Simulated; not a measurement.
# Calculated records

**Vibrations at B_C-B_C in C (Fd-3m)**

The cell holds 64 atoms: 62 C and 2 B. Cell: a = 7.121 Å, b = 7.121 Å, c = 7.121 Å, α = 90.0°, β = 90.0°, γ = 90.0°. It derives from C (space group Fd-3m). Nearest the centre at fractional (0.438, 0.438, 0.562): B16 at 0.94 Å, B57 at 0.94 Å, C12 at 1.96 Å, C27 at 1.96 Å, C23 at 1.96 Å, C42 at 1.96 Å, C38 at 1.97 Å, C61 at 1.97 Å.

* method: plane-wave PAW DFT, r2SCAN; finite-displacement force constants among the atoms nearest to a defect, the others at rest
* program: unnamed code
* settings: cutoff 500 eV, 1×1×1 k-mesh, smearing width 0.01 eV, host energy dense -251.556 eV/atom, host miss at planned k 0.0976322 eV/atom, planned k 1x1x1 Gamma-centred, sites displaced 17, cell from the host's, relaxed in a run of its own
* cost: 1 run, 68 s in all on 4 threads of Arm Neoverse V2, shared host (the runs of this entry)
* notes: One k-point samples the zone, so gaps and level spacings can miss the band edges. The program’s warnings: structure snapped to symmetry and xc grid below advised for finite displacements. Against the measured 455 cm⁻¹ (arxiv:1709.07611), the nearest computed mode is 600 cm⁻¹: 145 cm⁻¹ too high (32 %). Limits: harmonic modes at zero temperature, the far atoms held, one cell of 64 atoms sampled at the zone centre, and r2SCAN’s own bond lengths, which move frequencies by a few per cent. The run warns that the grid of the exchange–correlation energy is coarse for finite displacements.
* atoms displaced: 17
* highest modes: 1341, 1338, 1294, 1291 cm⁻¹
* highest mode lies on: 2 B atoms, share 0.45
* frequencies (r2SCAN), computed and measured: 600 and 455 cm⁻¹

The highest mode among the displaced atoms lies at 1341 cm⁻¹, with a share of 0.45 on 2 B atoms. In the relaxed cell the nearest neighbours of B57 are C38 at 1.54 Å, C23 at 1.54 Å and C61 at 1.54 Å.

[Hosts, paths, dates, database ids (printed as entryN), source tags and the programs' standing remarks are cut or masked in the printed files.]
